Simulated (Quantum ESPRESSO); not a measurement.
# Collinear magnetic orders of CoTe2 (Mattagamite) with Quantum ESPRESSO, part 2 of 3

Aim: find out which collinear order of CoTe2 (Mattagamite) costs least.

Quantum ESPRESSO 7.5; LDA with U = 3.5 eV on Co d (ortho-atomic projectors); plane waves with GBRV 1.5 LDA potentials, no spin-orbit coupling.

So far, absolute magnetization (μB): step 2 (run 1, typed as ferro ++) 2.90.

The database entry behind the starting cell is an old determination (1938), so it need not match the best structure at ambient conditions.

**3. Start 2: antiferro +−**

The input, pw.in:

```
&CONTROL
  calculation = 'scf'
  prefix = 'pwscf'
  outdir = './tmp'
  pseudo_dir = './pseudo'
  disk_io = 'nowf'
/
&SYSTEM
  ibrav = 0
  nat = 6
  ntyp = 3
  ecutwfc = 40
  ecutrho = 280
  nbnd = 39
  occupations = 'smearing'
  smearing = 'fd'
  degauss = 0.00367493
  nspin = 2
  starting_magnetization(1) = 0.1765
  starting_magnetization(2) = -0.1765
  starting_magnetization(3) = 0
/
&ELECTRONS
  conv_thr = 1.2d-08
  electron_maxstep = 150
  mixing_beta = 0.3
/
ATOMIC_SPECIES
Co1    58.9332 co_lda_v1.2.uspp.F.UPF
Co2    58.9332 co_lda_v1.2.uspp.F.UPF
Te    127.6000 te_lda_v1.uspp.F.UPF
CELL_PARAMETERS angstrom
   5.3010000000    0.0000000000    0.0000000000
   0.0000000000    6.2980000000    0.0000000000
   0.0000000000    0.0000000000    3.8820000000
ATOMIC_POSITIONS crystal
Co1     0.0000000000    0.0000000000    0.0000000000
Co2     0.5000000000    0.5000000000    0.5000000000
Te      0.2200000000    0.3600000000    0.0000000000
Te      0.2800000000    0.8600000000    0.5000000000
Te      0.7800000000    0.6400000000    0.0000000000
Te      0.7200000000    0.1400000000    0.5000000000
K_POINTS automatic
6 6 6 0 0 0
HUBBARD {ortho-atomic}
U Co1-3d 3.5000
U Co2-3d 3.5000
```

Run with:

```bash
OMP_NUM_THREADS=1 mpirun -n 4 pw.x -nk 4 -in pw.in > pw.out
```

The log of the run:

```text
[banner, memory and clock lines left out]
Program PWSCF v.7.5 starts

     Message from routine setup:
     using ibrav=0 with symmetry is DISCOURAGED, use correct ibrav instead

     bravais-lattice index     =            0
     lattice parameter (alat)  =      10.0174  a.u.
     unit-cell volume          =     874.6063 (a.u.)^3
     number of atoms/cell      =            6
     number of atomic types    =            3
     number of electrons       =        58.00
     number of Kohn-Sham states=           39
     kinetic-energy cutoff     =      40.0000  Ry
     charge density cutoff     =     280.0000  Ry
     scf convergence threshold =      1.2E-08
     mixing beta               =       0.3000
     number of iterations used =            8  plain     mixing
     Exchange-correlation= SLA  PZ   NOGX NOGC
                           (   1   1   0   0   0   0   0)
     Hubbard projectors: ortho-atomic
     Hubbard parameters of DFT+U (Dudarev formulation) in eV:
     U(Co1-3d) =  3.5000
     U(Co2-3d) =  3.5000

     Internal variables: lda_plus_u =T, lda_plus_u_kind = 0

     Internal variables: orbital_resolved =F, hub_pot_fix =F, apply_U = F

     celldm(1)=  10.017438  celldm(2)=   0.000000  celldm(3)=   0.000000
     celldm(4)=   0.000000  celldm(5)=   0.000000  celldm(6)=   0.000000

     crystal axes: (cart. coord. in units of alat)
               a(1) = (   1.000000   0.000000   0.000000 )
               a(2) = (   0.000000   1.188078   0.000000 )
               a(3) = (   0.000000   0.000000   0.732315 )

     reciprocal axes: (cart. coord. in units 2 pi/alat)
               b(1) = (  1.000000  0.000000  0.000000 )
               b(2) = (  0.000000  0.841696  0.000000 )
               b(3) = (  0.000000  0.000000  1.365533 )

     PseudoPot. # 1 for Co read from file:
     co_lda_v1.2.uspp.F.UPF
     Pseudo is Ultrasoft + core correction, Zval = 17.0

     PseudoPot. # 2 for Co read from file:
     co_lda_v1.2.uspp.F.UPF
     Pseudo is Ultrasoft + core correction, Zval = 17.0

     PseudoPot. # 3 for Te read from file:
     te_lda_v1.uspp.F.UPF
     Pseudo is Ultrasoft + core correction, Zval =  6.0

     atomic species   valence    mass     pseudopotential
     Co1              17.00    58.93320     Co( 1.00)
     Co2              17.00    58.93320     Co( 1.00)
     Te                6.00   127.60000     Te( 1.00)

     Starting magnetic structure
     atomic species   magnetization
     Co1             0.176
     Co2            -0.176
     Te              0.000

      4 Sym. Ops., with inversion, found

   Cartesian axes

     site n.     atom                  positions (alat units)
         1        Co1    tau(   1) = (   0.0000000   0.0000000   0.0000000  )
         2        Co2    tau(   2) = (   0.5000000   0.5940389   0.3661573  )
         3        Te     tau(   3) = (   0.2200000   0.4277080   0.0000000  )
         4        Te     tau(   4) = (   0.2800000   1.0217468   0.3661573  )
         5        Te     tau(   5) = (   0.7800000   0.7603697   0.0000000  )
         6        Te     tau(   6) = (   0.7200000   0.1663309   0.3661573  )

     number of k points=    80  Fermi-Dirac smearing, width (Ry)=  0.0037
                       cart. coord. in units 2pi/alat
        k(    1) = (   0.0000000   0.0000000   0.0000000), wk =   0.0046296
        k(    2) = (   0.0000000   0.0000000   0.2275889), wk =   0.0092593
        k(    3) = (   0.0000000   0.0000000   0.4551777), wk =   0.0092593
        k(    4) = (   0.0000000   0.0000000  -0.6827666), wk =   0.0046296
        k(    5) = (   0.0000000   0.1402826   0.0000000), wk =   0.0092593
        [... 75 further k-points ...]

     Dense  grid:    69181 G-vectors     FFT dimensions: (  54,  64,  40)

     Smooth grid:    29823 G-vectors     FFT dimensions: (  45,  48,  30)

     Check: negative core charge=   -0.000006
     Generating pointlists ...
     new r_m :   0.1984 (alat units)  1.9875 (a.u.) for type    1
     new r_m :   0.1984 (alat units)  1.9875 (a.u.) for type    2
     new r_m :   0.1984 (alat units)  1.9875 (a.u.) for type    3

     Initial potential from superposition of free atoms

     starting charge      55.9993, renormalised to      58.0000

     STARTING HUBBARD OCCUPATIONS:

     =================== HUBBARD OCCUPATIONS ===================
     ------------------------ ATOM    1 ------------------------
     Tr[ns(  1)] (up, down, total) =   5.00000  2.00000  7.00000
     Atomic magnetic moment for atom   1 =   3.00000
     [... lines left out ...]
     ------------------------ ATOM    2 ------------------------
     Tr[ns(  2)] (up, down, total) =   2.00000  5.00000  7.00000
     Atomic magnetic moment for atom   2 =  -3.00000
     [... lines left out ...]
     Number of occupied Hubbard levels =   14.0000

     Atomic wfc used for Hubbard projectors are orthogonalized

     Starting wfcs are   42 randomized atomic wfcs

     Self-consistent Calculation

     iteration #  1     ecut=    40.00 Ry     beta= 0.30
     Davidson diagonalization with overlap
     ethr =  1.00E-02,  avg # of iterations =  4.8

     =================== HUBBARD OCCUPATIONS ===================
     ------------------------ ATOM    1 ------------------------
     Tr[ns(  1)] (up, down, total) =   4.44921  0.65459  5.10380
     Atomic magnetic moment for atom   1 =   3.79463
     [... lines left out ...]
     ------------------------ ATOM    2 ------------------------
     Tr[ns(  2)] (up, down, total) =   0.65477  4.44889  5.10366
     Atomic magnetic moment for atom   2 =  -3.79412
     [... lines left out ...]
     Number of occupied Hubbard levels =   10.2075

     total energy              =    -697.45229648 Ry
     estimated scf accuracy    <      14.32267872 Ry

     total magnetization       =    -0.00 Bohr mag/cell
     absolute magnetization    =     7.81 Bohr mag/cell

     iteration #  2     ecut=    40.00 Ry     beta= 0.30
     Davidson diagonalization with overlap
     ethr =  1.00E-02,  avg # of iterations =  3.0

     total energy              =    -701.19536139 Ry
     estimated scf accuracy    <      23.07881156 Ry

     total magnetization       =     0.00 Bohr mag/cell
     absolute magnetization    =     0.41 Bohr mag/cell

     [... further iterations left out ...]

     iteration # 28     ecut=    40.00 Ry     beta= 0.30
     Davidson diagonalization with overlap
     ethr =  6.41E-11,  avg # of iterations =  3.4

     total energy              =    -702.59025124 Ry
     estimated scf accuracy    <       0.00000001 Ry

     total magnetization       =    -0.00 Bohr mag/cell
     absolute magnetization    =     2.60 Bohr mag/cell

     iteration # 29     ecut=    40.00 Ry     beta= 0.30
     Davidson diagonalization with overlap
     ethr =  2.15E-11,  avg # of iterations =  2.1

     Magnetic moment per site  (integrated on atomic sphere of radius R)
     atom   1 (R=0.198)  charge= 15.8156  magn=  1.0878
     atom   2 (R=0.198)  charge= 15.8155  magn= -1.0898
     atom   3 (R=0.198)  charge=  2.7365  magn=  0.0130
     atom   4 (R=0.198)  charge=  2.7365  magn= -0.0130
     atom   5 (R=0.198)  charge=  2.7365  magn=  0.0130
     atom   6 (R=0.198)  charge=  2.7365  magn= -0.0130

     End of self-consistent calculation

     =================== HUBBARD OCCUPATIONS ===================
     ------------------------ ATOM    1 ------------------------
     Tr[ns(  1)] (up, down, total) =   4.53630  3.44687  7.98317
     Atomic magnetic moment for atom   1 =   1.08943
     [... lines left out ...]
     ------------------------ ATOM    2 ------------------------
     Tr[ns(  2)] (up, down, total) =   3.44581  4.53718  7.98300
     Atomic magnetic moment for atom   2 =  -1.09137
     [... lines left out ...]
     Number of occupied Hubbard levels =   15.9662

     Number of k-points >= 100: set verbosity='high' to print the bands.

     the Fermi energy is    10.2161 ev

!    total energy              =    -702.59025127 Ry
     estimated scf accuracy    <          8.2E-09 Ry
     smearing contrib. (-TS)   =      -0.00185105 Ry
     internal energy E=F+TS    =    -702.58840022 Ry

     The total energy is F=E-TS. E is the sum of the following terms:
     one-electron contribution =    -539.02197055 Ry
     hartree contribution      =     296.71927064 Ry
     xc contribution           =    -122.64070747 Ry
     ewald contribution        =    -337.92943714 Ry
     Hubbard energy            =       0.28444431 Ry

     total magnetization       =    -0.00 Bohr mag/cell
     absolute magnetization    =     2.60 Bohr mag/cell

     convergence has been achieved in  29 iterations
```

It took 3.7 min on 4 MPI ranks of Arm Neoverse V2, shared host; peak memory 1.1 GiB.

Spin moment in the atom's sphere by atom:

```
atom  spin moment in the atom's sphere (μB)
 Co1                                   1.09
 Co2                                  -1.09
 Te3                                   0.01
 Te4                                  -0.01
 Te5                                   0.01
 Te6                                  -0.01
```

Read from the output:

```
smearing term TS       : 0.02518 eV
magnetization          : 0 μB
absolute magnetization : 2.597 μB
final state            : antiferromagnetic
```

Spin density in the ab plane at fractional z = 0.000, with atoms of Co and Te within 0.2 Å of it.

Ten even steps from '_' (0.0 e/Å³) to '@' (3.0 e/Å³), each cell a mean:
```
++..________________________--
______________________________
______________________________
______________________________
______________________________
______________________________
______________________________
______________________________
______________________________
______________________________
______________________________
______________________________
______________________________
______________________________
______________________________
--..__________________________
@@..________________________==
```
Columns run along a (5.3 Å), rows up along b (6.3 Å). Atoms in or near the plane, at fractional coordinates: Co at (0.00, 0.00), Te at (0.22, 0.36), Te at (0.78, 0.64).

Valence density in the ab plane at fractional z = 0.000, with atoms of Co and Te within 0.2 Å of it. It is the smooth field of the valence electrons, not physical close to the nuclei.

Values in e/Å³, 17 rows by 15 columns, each cell a mean:
```
24  8  1  0  0  0  0  0  0  0  0  0  0  3 14
 3  1  0  0  0  0  0  0  0  0  0  0  0  1  2
 0  0  0  0  0  0  0  0  0  0  0  0  0  0  0
 0  0  0  0  0  0  0  0  0  0  0  0  1  1  0
 0  0  0  0  0  0  0  0  0  0  0  0  0  0  0
 0  0  0  0  0  0  0  0  0  0  0  0  0  0  0
 0  0  0  0  0  0  0  0  0  0  0  0  0  0  0
 0  0  0  0  0  0  0  0  0  0  0  0  0  0  0
 0  0  0  0  0  0  0  0  0  0  0  0  0  0  0
 0  0  0  0  0  0  0  0  0  0  0  0  0  0  0
 0  0  0  0  0  0  0  0  0  0  0  0  0  0  0
 0  0  0  0  0  0  0  0  0  0  0  0  0  0  0
 0  1  1  0  0  0  0  0  0  0  0  0  0  0  0
 0  0  0  0  0  0  0  0  0  0  0  0  0  0  0
 1  1  0  0  0  0  0  0  0  0  0  0  0  0  1
10  4  1  0  0  0  0  0  0  0  0  0  0  2  7
39 13  2  0  0  0  0  0  0  0  0  0  1  4 25
```
Columns run along a (5.3 Å), rows up along b (6.3 Å). Atoms in or near the plane, at fractional coordinates: Co at (0.00, 0.00), Te at (0.22, 0.36), Te at (0.78, 0.64).

**4. Ranking**

An order is kept where moments of 0.15 μB or more survive with the typed signs; meshes match where a doubled cell samples the same k points as the first cell.

Orders:

```
       start        final state  typed order kept  energy over the lowest (meV a seeded atom)  largest site moment (μB)  net moment (μB a cell of the first run)  mesh matched  CPU time (s)
    ferro ++      ferromagnetic               yes                                           0                     1.187                                    2.001           yes         608.8
antiferro +-  antiferromagnetic               yes                                       121.1                      1.09                                 0.001936           yes         881.2
```

**5. The lowest state again, with its states saved**

The input, pw.in:

```
&CONTROL
  calculation = 'scf'
  prefix = 'pwscf'
  outdir = './tmp'
  pseudo_dir = './pseudo'
  disk_io = 'low'
/
&SYSTEM
  ibrav = 0
  celldm(1) = 8
  nat = 6
  ntyp = 2
  ecutwfc = 40
  ecutrho = 280
  nbnd = 46
  occupations = 'smearing'
  smearing = 'fd'
  degauss = 0.00367493
  nspin = 2
  starting_magnetization(1) = 0.1765
  starting_magnetization(2) = 0
/
&ELECTRONS
  conv_thr = 1.2d-08
  electron_maxstep = 150
  mixing_beta = 0.3
/
ATOMIC_SPECIES
Co     58.9332 co_lda_v1.2.uspp.F.UPF
Te    127.6000 te_lda_v1.uspp.F.UPF
CELL_PARAMETERS alat
   1.2521797733302    0.0000000000000    0.0000000000000
   0.0000000000000    1.4876868916116    0.0000000000000
   0.0000000000000    0.0000000000000    0.9169896019747
ATOMIC_POSITIONS crystal
Co      0.0000000000    0.0000000000    0.0000000000
Co      0.5000000000    0.5000000000    0.5000000000
Te      0.2200000000    0.3600000000    0.0000000000
Te      0.2800000000    0.8600000000    0.5000000000
Te      0.7800000000    0.6400000000    0.0000000000
Te      0.7200000000    0.1400000000    0.5000000000
K_POINTS automatic
6 6 6 0 0 0
HUBBARD {ortho-atomic}
U Co-3d 3.5000
```

The log of the run:

```text
     [... lines left out ...]
Program PWSCF v.7.5 starts
     [... lines left out ...]
     number of atoms/cell      =            6
     [... lines left out ...]
     number of electrons       =        58.00
     number of Kohn-Sham states=           46
     kinetic-energy cutoff     =      40.0000  Ry
     charge density cutoff     =     280.0000  Ry
     scf convergence threshold =      1.2E-08
     [... lines left out ...]
      8 Sym. Ops., with inversion, found ( 4 have fractional translation)
     [... lines left out ...]
     number of k points=    64  Fermi-Dirac smearing, width (Ry)=  0.0037
     [... lines left out ...]
     iteration # 24     ecut=    40.00 Ry     beta= 0.30
     [... lines left out ...]
     Magnetic moment per site  (integrated on atomic sphere of radius R)
     atom   1 (R=0.248)  charge= 15.8105  magn=  1.1873
     atom   2 (R=0.248)  charge= 15.8105  magn=  1.1873
     atom   3 (R=0.248)  charge=  2.7380  magn= -0.0434
     atom   4 (R=0.248)  charge=  2.7380  magn= -0.0434
     atom   5 (R=0.248)  charge=  2.7380  magn= -0.0434
     atom   6 (R=0.248)  charge=  2.7380  magn= -0.0434
     [... lines left out ...]
     Tr[ns(  1)] (up, down, total) =   4.57824  3.39320  7.97145
     [... lines left out ...]
     Tr[ns(  2)] (up, down, total) =   4.57824  3.39320  7.97145
     [... lines left out ...]
     the Fermi energy is    10.2018 ev
!    total energy              =    -702.60805346 Ry
     estimated scf accuracy    <          9.2E-10 Ry
     smearing contrib. (-TS)   =      -0.00139834 Ry
     [... lines left out ...]
     total magnetization       =     2.00 Bohr mag/cell
     absolute magnetization    =     2.89 Bohr mag/cell
     convergence has been achieved in  24 iterations
```

Elapsed: 2.8 min, on 4 MPI ranks; peak memory 1 GiB; 11 min of CPU time.

Read from the output:

```yaml
smearing_term_ts: 0.01903 eV
magnetization: 2.001 μB
absolute_magnetization: 2.895 μB
final_state: ferromagnetic
largest_moment: 1.187 μB
```

(Part 2 of 3 ends here.)

[Logs and program files are shortened in this print: banners, set-up blocks, solver, clock and traceback lines can be left out without a mark of their own.]

[Logs are printed without paths, hosts, clocks, repeated set-up lines and the standing remarks that a program may print on its own settings, such as how far it seeks lower states.]

[Hosts, paths, dates, database ids (printed as entryN), source tags and the programs' standing remarks are cut or masked in the printed files.]

[Where a cell is said to come from a database of computed structures, the database is the Materials Project.]
